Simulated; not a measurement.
# ZnO (P6_3mc): the host for defect calculations, part 3 of 3

Aim: the runs on the perfect crystal ZnO (P6_3mc) that a defect calculation needs first.

Plane-wave PAW DFT, r2SCAN; relaxation of the host's cell and atoms (the session's first sound run).

So far: Starting point; Host cell relaxation; Primitive cell on a dense mesh; Self-consistent run; Defect free supercell relaxed from its symmetric sites.

## (6) Defect free supercell relaxed from displaced atoms

This step: plane-wave PAW DFT, r2SCAN; relaxation of the defect-free supercell from random displacements, a test of the host's stability.

Contents of pristine.rattled/input.yaml:

```yaml
crystal:
  lattice:
    - [9.7046480547, 5.6029810511, 0.0]
    - [-9.7046479546, 5.6029812246, 0.0]
    - [0.0, 0.0, 10.425211783]
  atoms:
    - { symbol: Zn, position: [0.0, 0.1666666666, 0.2491091074] }
    - { symbol: Zn, position: [0.1666666666, 0.0, 0.2491091074] }
    - { symbol: Zn, position: [0.3333333334, 0.3333333333, 0.2491091074] }
    - { symbol: Zn, position: [0.0, 0.3333333334, 0.4991091074] }
    - { symbol: Zn, position: [0.1666666666, 0.1666666667, 0.4991091074] }
    - { symbol: Zn, position: [0.3333333334, 0.0, 0.4991091074] }
    - { symbol: O, position: [0.0, 0.3333333334, 0.1888908926] }
    - { symbol: O, position: [0.1666666666, 0.1666666667, 0.1888908926] }
    - { symbol: O, position: [0.3333333334, 0.0, 0.1888908926] }
    - { symbol: O, position: [0.0, 0.1666666666, 0.4388908926] }
    - { symbol: O, position: [0.1666666666, 0.0, 0.4388908926] }
    - { symbol: O, position: [0.3333333334, 0.3333333333, 0.4388908926] }
    - { symbol: Zn, position: [0.0, 0.1666666666, 0.7491091074] }
    - { symbol: Zn, position: [0.1666666666, 0.0, 0.7491091074] }
    - { symbol: Zn, position: [0.3333333334, 0.3333333333, 0.7491091074] }
    - { symbol: Zn, position: [0.0, 0.3333333334, 0.9991091074] }
    - { symbol: Zn, position: [0.1666666666, 0.1666666667, 0.9991091074] }
    - { symbol: Zn, position: [0.3333333334, 0.0, 0.9991091074] }
    - { symbol: O, position: [0.0, 0.3333333334, 0.6888908926] }
    - { symbol: O, position: [0.1666666666, 0.1666666667, 0.6888908926] }
    - { symbol: O, position: [0.3333333334, 0.0, 0.6888908926] }
    - { symbol: O, position: [0.0, 0.1666666666, 0.9388908926] }
    - { symbol: O, position: [0.1666666666, 0.0, 0.9388908926] }
    - { symbol: O, position: [0.3333333334, 0.3333333333, 0.9388908926] }
    - { symbol: Zn, position: [0.0, 0.6666666666, 0.2491091074] }
    - { symbol: Zn, position: [0.1666666666, 0.5, 0.2491091074] }
    - { symbol: Zn, position: [0.3333333334, 0.8333333333, 0.2491091074] }
    - { symbol: Zn, position: [0.0, 0.8333333333, 0.4991091074] }
    - { symbol: Zn, position: [0.1666666666, 0.6666666667, 0.4991091074] }
    - { symbol: Zn, position: [0.3333333334, 0.5, 0.4991091074] }
[... 60 atom lines left out ...]
    - { symbol: O, position: [0.5, 0.8333333333, 0.6888908926] }
    - { symbol: O, position: [0.6666666666, 0.6666666667, 0.6888908926] }
    - { symbol: O, position: [0.8333333333, 0.5, 0.6888908926] }
    - { symbol: O, position: [0.5, 0.6666666666, 0.9388908926] }
    - { symbol: O, position: [0.6666666666, 0.5, 0.9388908926] }
    - { symbol: O, position: [0.8333333333, 0.8333333333, 0.9388908926] }
basis:
  ecutwfc: 500
  xc_grid: 2
hamiltonian:
  xc: r2scan
kpoints:
  mp_grid: { grid: [1, 1, 1] }
scf:
  occupations: { method: fermi_dirac, width: 0.01 }
  max_iter: 80
output:
  forces: true
relax:
  f_tol: 0.01
  max_steps: 120
  random_displacement: { amplitude: 0.08, seed: 6622 }
checkpoint:
  write: "../pristine.rattled.run"
  compress: false
  write_wavefunctions: false
  write_every: 100000
```

The run is started by

```bash
> dft run input.yaml --threads 4 --pin off --max-ram 14131MiB --backend cpu --events-out ev --progress --plain --runs-dir out
```

Numbers of over 12 decimals in the logs are rounded to 6 here.

Output:

```text
[...]
Crystal: 96 atoms, lattice volume = 1133.741 Å³
Basis set: ecut = 500 eV, 28701 PW (Γ), exchange–correlation on 180×180×160 points (8 copies of the dense FFT grid, shifted against one another)
Bands: 528, of which v1, the nominal top of the filled ones, is band 432 counted from 1 (431 counted from 0)
Symmetry: 1 space group operations
k-points: 1
[...]
SCF iter   1: F=—  HF=-186951.552011 eV  |F-HF|=—  |Δ(HF+E_count)|=         —  Δρ=2.08e-2  dr2=2.48e0  dr2_τ=2.53e0  ethr=1.77e-3  ⟨swp⟩=5.0  Hψ=1814  notcnv=0  defer=47
[...]
SCF iter   9: F=-186952.017965 eV  HF=-186952.017966 eV  |F-HF|=3.22e-7  |Δ(HF+E_count)|=   3.14e-8  Δρ=8.57e-6  dr2=9.51e-7  dr2_τ=4.81e-8  ethr=2.89e-10  ⟨swp⟩=4.0  Hψ=1752  notcnv=0
SCF 1 converged in 9 iterations: F = -186952.017965 eV  dr2 = 9.51e-7
[...]
relax step   1: F+E_penalty+E_count = -186952.01796519 eV  Δ(F+E_penalty+E_count) = +0.000e0 eV  max|allowed force component| = 2.383e0 eV/Å  Δτ_max = 0.0000 Å  (9 SCF iters, dr2 threshold 2.50e-6 eV, accepted)
[...]
relax step   2: F+E_penalty+E_count = -186954.30472994 eV  Δ(F+E_penalty+E_count) = -2.287e0 eV  max|allowed force component| = 1.386e0 eV/Å  Δτ_max = 0.0521 Å  (7 SCF iters, dr2 threshold 1.00e-4 eV, accepted)
relax step   3: F+E_penalty+E_count = -186955.85895841 eV  Δ(F+E_penalty+E_count) = -1.554e0 eV  max|allowed force component| = 2.649e-2 eV/Å  Δτ_max = 0.0823 Å  (8 SCF iters, dr2 threshold 1.00e-4 eV, accepted)
relax step   4: F+E_penalty+E_count = -186955.85896097 eV  Δ(F+E_penalty+E_count) = -2.559e-6 eV  max|allowed force component| = 2.633e-2 eV/Å  Δτ_max = 0.0000 Å  (4 SCF iters, accepted)
SCF iter   1: F=—  HF=-186955.857593 eV  |F-HF|=—  |Δ(HF+E_count)|=         —  Δρ=8.60e-4  dr2=3.67e-3  dr2_τ=1.63e-2  ethr=4.94e-6  ⟨swp⟩=3.0  Hψ=1033  notcnv=0  defer=59
[...]
SCF iter   7: F=-186955.860157 eV  HF=-186955.860157 eV  |F-HF|=3.76e-8  |Δ(HF+E_count)|=   7.97e-9  Δρ=2.61e-6  dr2=7.13e-8  dr2_τ=7.14e-9  ethr=1.16e-11  ⟨swp⟩=4.0  Hψ=1752  notcnv=0
SCF 5 converged in 7 iterations: F = -186955.860157 eV  dr2 = 7.13e-8
relax step   5: F+E_penalty+E_count = -186955.86015700 eV  Δ(F+E_penalty+E_count) = -1.196e-3 eV  max|allowed force component| = 5.416e-4 eV/Å  Δτ_max = 0.0060 Å  (7 SCF iters, accepted)
[...]
SCF iter   2: F=-186955.860157 eV  HF=-186955.860157 eV  |F-HF|=6.11e-10  |Δ(HF+E_count)|=   4.69e-9  Δρ=1.16e-6  dr2=1.98e-8  dr2_τ=1.21e-9  ethr=8.25e-12  ⟨swp⟩=4.0  Hψ=1772  notcnv=0
SCF 6 converged in 2 iterations: F = -186955.860157 eV  dr2 = 1.98e-8
SCF converged after 2 iterations
Free energy (F): -186955.860157 eV
[...]
Internal energy: -186955.860157 eV  (E = F + TS)
E sigma→0 (E₀):  -186955.860157 eV
Fermi energy:    7.599965 eV
[...]
--- Forces (eV/Å), atoms counted from 1 ---
  atom   1  Zn    -0.00011613    -0.00042346    -0.00309196
  atom   2  Zn     0.00011930     0.00029370    -0.00327648
  atom   3  Zn    -0.00039225    -0.00003124    -0.00345302
  atom   4  Zn    -0.00019577    -0.00011571    -0.00364244
  atom   5  Zn    -0.00045706    -0.00023760    -0.00344124
  atom   6  Zn    -0.00007192     0.00004249    -0.00318454
  atom   7  O     -0.00005011    -0.00008386    -0.00313781
  atom   8  O     -0.00011097     0.00014154    -0.00309914
  atom   9  O     -0.00008311    -0.00001350    -0.00293425
  atom  10  O     -0.00019232     0.00001686    -0.00333764
  atom  11  O     -0.00026947     0.00016459    -0.00309376
  atom  12  O     -0.00018876     0.00015187    -0.00304588
  atom  13  Zn    -0.00013675     0.00023167    -0.00342486
  atom  14  Zn    -0.00001768     0.00032553    -0.00317267
  atom  15  Zn    -0.00005178    -0.00000663    -0.00318564
  atom  16  Zn     0.00018717     0.00002644    -0.00318870
  atom  17  Zn     0.00008421    -0.00009907    -0.00333902
  atom  18  Zn     0.00021175    -0.00001788    -0.00341807
  atom  19  O      0.00014730     0.00006811    -0.00357376
  atom  20  O      0.00009066     0.00011717    -0.00355998
  atom  21  O      0.00002569     0.00032776    -0.00326875
  atom  22  O     -0.00000783     0.00002719    -0.00353147
  atom  23  O      0.00008902     0.00003451    -0.00339799
  atom  24  O     -0.00001238    -0.00008994    -0.00334701
  atom  25  Zn    -0.00013253    -0.00012544    -0.00327081
  atom  26  Zn     0.00006756     0.00016743    -0.00354225
  atom  27  Zn    -0.00010711    -0.00007249    -0.00315952
  atom  28  Zn    -0.00013171    -0.00005520    -0.00331399
  atom  29  Zn    -0.00010538    -0.00027023    -0.00339784
  atom  30  Zn    -0.00010944     0.00018700    -0.00308258
  atom  31  O      0.00006878     0.00006211    -0.00305294
  atom  32  O      0.00003275    -0.00014547    -0.00293761
  atom  33  O     -0.00010838     0.00020115    -0.00361688
  atom  34  O     -0.00001159    -0.00020130    -0.00312234
  atom  35  O      0.00034570     0.00016018    -0.00318126
  atom  36  O     -0.00016378     0.00003485    -0.00314382
  atom  37  Zn     0.00030945     0.00030339    -0.00338044
  atom  38  Zn    -0.00018930    -0.00006238    -0.00347065
  atom  39  Zn     0.00017120    -0.00019580    -0.00341821
  atom  40  Zn     0.00021135    -0.00011085    -0.00307767
[...]
atom  85  Zn     0.00026521     0.00039097    -0.00387968
  atom  86  Zn    -0.00004112     0.00041368    -0.00334419
  atom  87  Zn     0.00023345     0.00010222    -0.00355382
  atom  88  Zn     0.00003218    -0.00003620    -0.00332485
  atom  89  Zn     0.00033611    -0.00026649    -0.00319298
  atom  90  Zn     0.00029347    -0.00002894    -0.00361066
  atom  91  O     -0.00030204     0.00014526    -0.00342115
  atom  92  O      0.00013302     0.00013545    -0.00341287
  atom  93  O      0.00011256     0.00008495    -0.00316397
  atom  94  O      0.00016030    -0.00006929    -0.00374093
  atom  95  O     -0.00011258    -0.00038945    -0.00328385
  atom  96  O      0.00012277    -0.00013024    -0.00328423
  max |Σ_I F_I| component: 3.21e-1 eV/Å
--- Relaxed structure (5 steps of the walk, 5 accepted, 0 SCFs on fresh bases) ---
  F+E_penalty+E_count = -186955.86015700 eV   max|allowed force component| = 5.416e-4 eV/Å
  atoms:
    - { symbol: Zn, position: [0.000219, 0.166873, 0.249280] }
    - { symbol: Zn, position: [0.166847, 0.000173, 0.249273] }
    - { symbol: Zn, position: [0.333537, 0.333510, 0.249280] }
    - { symbol: Zn, position: [0.000197, 0.333513, 0.499297] }
    - { symbol: Zn, position: [0.166874, 0.166840, 0.499286] }
    - { symbol: Zn, position: [0.333534, 0.000181, 0.499266] }
    - { symbol: O, position: [0.000197, 0.333525, 0.189114] }
    - { symbol: O, position: [0.166868, 0.166850, 0.189113] }
    - { symbol: O, position: [0.333528, 0.000191, 0.189119] }
    - { symbol: O, position: [0.000215, 0.166859, 0.439123] }
    - { symbol: O, position: [0.166857, 0.000169, 0.439114] }
    - { symbol: O, position: [0.333532, 0.333507, 0.439118] }
    - { symbol: Zn, position: [0.000181, 0.166849, 0.749291] }
    - { symbol: Zn, position: [0.166832, 0.000167, 0.749273] }
    - { symbol: Zn, position: [0.333509, 0.333516, 0.749280] }
    - { symbol: Zn, position: [0.000188, 0.333539, 0.999274] }
    - { symbol: Zn, position: [0.166864, 0.166867, 0.999275] }
    - { symbol: Zn, position: [0.333519, 0.000203, 0.999282] }
    - { symbol: O, position: [0.000173, 0.333516, 0.689137] }
    - { symbol: O, position: [0.166845, 0.166845, 0.689126] }
    - { symbol: O, position: [0.333501, 0.000174, 0.689109] }
    - { symbol: O, position: [0.000195, 0.166870, 0.939131] }
    - { symbol: O, position: [0.166853, 0.000195, 0.939115] }
    - { symbol: O, position: [0.333531, 0.333536, 0.939120] }
    - { symbol: Zn, position: [0.000204, 0.666860, 0.249274] }
    - { symbol: Zn, position: [0.166851, 0.500192, 0.249288] }
    - { symbol: Zn, position: [0.333538, 0.833528, 0.249275] }
    - { symbol: Zn, position: [0.000184, 0.833509, 0.499279] }
    - { symbol: Zn, position: [0.166870, 0.666862, 0.499286] }
    - { symbol: Zn, position: [0.333514, 0.500168, 0.499269] }
    - { symbol: O, position: [0.000180, 0.833514, 0.189110] }
    - { symbol: O, position: [0.166870, 0.666864, 0.189110] }
    - { symbol: O, position: [0.333514, 0.500173, 0.189139] }
    - { symbol: O, position: [0.000201, 0.666854, 0.439114] }
    - { symbol: O, position: [0.166850, 0.500185, 0.439125] }
    - { symbol: O, position: [0.333540, 0.833516, 0.439116] }
    - { symbol: Zn, position: [0.000164, 0.666842, 0.749277] }
    - { symbol: Zn, position: [0.166846, 0.500188, 0.749280] }
    - { symbol: Zn, position: [0.333518, 0.833522, 0.749282] }
    - { symbol: Zn, position: [0.000182, 0.833531, 0.999270] }
    - { symbol: Zn, position: [0.166865, 0.666875, 0.999270] }
    - { symbol: Zn, position: [0.333509, 0.500186, 0.999304] }
    - { symbol: O, position: [0.000161, 0.833508, 0.689121] }
    - { symbol: O, position: [0.166844, 0.666857, 0.689126] }
    - { symbol: O, position: [0.333504, 0.500177, 0.689113] }
    - { symbol: O, position: [0.000190, 0.666865, 0.939117] }
    - { symbol: O, position: [0.166860, 0.500203, 0.939118] }
    - { symbol: O, position: [0.333534, 0.833543, 0.939121] }
    - { symbol: Zn, position: [0.500198, 0.166862, 0.249278] }
    - { symbol: Zn, position: [0.666864, 0.000191, 0.249311] }
    - { symbol: Zn, position: [0.833523, 0.333508, 0.249277] }
    - { symbol: Zn, position: [0.500202, 0.333517, 0.499286] }
    - { symbol: Zn, position: [0.666866, 0.166854, 0.499296] }
    - { symbol: Zn, position: [0.833548, 0.000195, 0.499277] }
    - { symbol: O, position: [0.500206, 0.333528, 0.189109] }
    - { symbol: O, position: [0.666856, 0.166845, 0.189123] }
    - { symbol: O, position: [0.833536, 0.000200, 0.189148] }
    - { symbol: O, position: [0.500205, 0.166853, 0.439116] }
    - { symbol: O, position: [0.666865, 0.000182, 0.439148] }
    - { symbol: O, position: [0.833533, 0.333510, 0.439119] }
    - { symbol: Zn, position: [0.500160, 0.166834, 0.749284] }
    - { symbol: Zn, position: [0.666852, 0.000177, 0.749284] }
    - { symbol: Zn, position: [0.833500, 0.333512, 0.749293] }
    - { symbol: Zn, position: [0.500206, 0.333545, 0.999269] }
    - { symbol: Zn, position: [0.666850, 0.166858, 0.999280] }
    - { symbol: Zn, position: [0.833531, 0.000214, 0.999310] }
    - { symbol: O, position: [0.500172, 0.333507, 0.689124] }
    - { symbol: O, position: [0.666836, 0.166841, 0.689136] }
    - { symbol: O, position: [0.833522, 0.000191, 0.689118] }
    - { symbol: O, position: [0.500189, 0.166865, 0.939121] }
    - { symbol: O, position: [0.666867, 0.000200, 0.939126] }
    - { symbol: O, position: [0.833515, 0.333534, 0.939130] }
    - { symbol: Zn, position: [0.500185, 0.666846, 0.249278] }
    - { symbol: Zn, position: [0.666865, 0.500193, 0.249281] }
    - { symbol: Zn, position: [0.833513, 0.833513, 0.249284] }
    - { symbol: Zn, position: [0.500198, 0.833503, 0.499294] }
    - { symbol: Zn, position: [0.666849, 0.666844, 0.499295] }
    - { symbol: Zn, position: [0.833534, 0.500180, 0.499267] }
    - { symbol: O, position: [0.500206, 0.833527, 0.189128] }
    - { symbol: O, position: [0.666853, 0.666850, 0.189113] }
    - { symbol: O, position: [0.833532, 0.500186, 0.189131] }
    - { symbol: O, position: [0.500183, 0.666837, 0.439119] }
    - { symbol: O, position: [0.666863, 0.500185, 0.439120] }
    - { symbol: O, position: [0.833514, 0.833508, 0.439123] }
    - { symbol: Zn, position: [0.500157, 0.666832, 0.749304] }
    - { symbol: Zn, position: [0.666841, 0.500175, 0.749276] }
    - { symbol: Zn, position: [0.833498, 0.833517, 0.749286] }
    - { symbol: Zn, position: [0.500197, 0.833539, 0.999288] }
    - { symbol: Zn, position: [0.666857, 0.666876, 0.999274] }
    - { symbol: Zn, position: [0.833526, 0.500206, 0.999293] }
    - { symbol: O, position: [0.500181, 0.833508, 0.689133] }
    - { symbol: O, position: [0.666831, 0.666844, 0.689134] }
    - { symbol: O, position: [0.833505, 0.500176, 0.689109] }
    - { symbol: O, position: [0.500175, 0.666858, 0.939141] }
    - { symbol: O, position: [0.666871, 0.500213, 0.939116] }
    - { symbol: O, position: [0.833521, 0.833546, 0.939124] }
```

It took 2 min on 4 threads of Arm Neoverse V2, shared host; peak memory 2.5 GiB.

Relaxation path:

| step | energy less that of the first step (eV) | largest force component (eV/Å) |
| --- | --- | --- |
| 1 | 0.0000 | 2.3831 |
| 2 | -2.2868 | 1.3865 |
| 3 | -3.8410 | 0.0265 |
| 4 | -3.8410 | 0.0263 |
| 5 | -3.8422 | 0.0005 |

The relaxation ends 40 meV an atom lower than the displaced start, with a largest force component of 5.4e-4 eV/Å.

## (7) Results

| Item | Value |
| --- | --- |
| primitive cell vectors, lengths | 3.235, 3.235, 5.213 Å |
| supercell relaxed in its symmetry less the displaced and relaxed one | -0.001 eV |
| energy an atom at the zone centre alone less that on the dense mesh | 0.006 eV |

In words: Step 6: The energy fell by 3.842 eV from the randomly displaced start; the atoms end within 0.005 Å of the sites as typed, once the mean shift is taken out. The displaced cell ends within 0.01 eV of the symmetric one relaxed in its symmetry, so no lower structure shows in this supercell. All at zero temperature.

[Logs are printed without paths, hosts, clocks, repeated set-up lines and the standing remarks that a program may print on its own settings, such as how far it seeks lower states.]

[Hosts, paths, dates, database ids (printed as entryN), source tags and the programs' standing remarks are cut or masked in the printed files.]

[Runs of the host that timed out are not shown.]

[For some hosts the program warned that the k-mesh of the response run may be too coarse for force constants and the static dielectric constant; such warnings are not always shown.]

[The program warned that the k-mesh of a response run behind this text may be too coarse: force constants, and the static dielectric constant and all else formed from them, are not shown converged.]
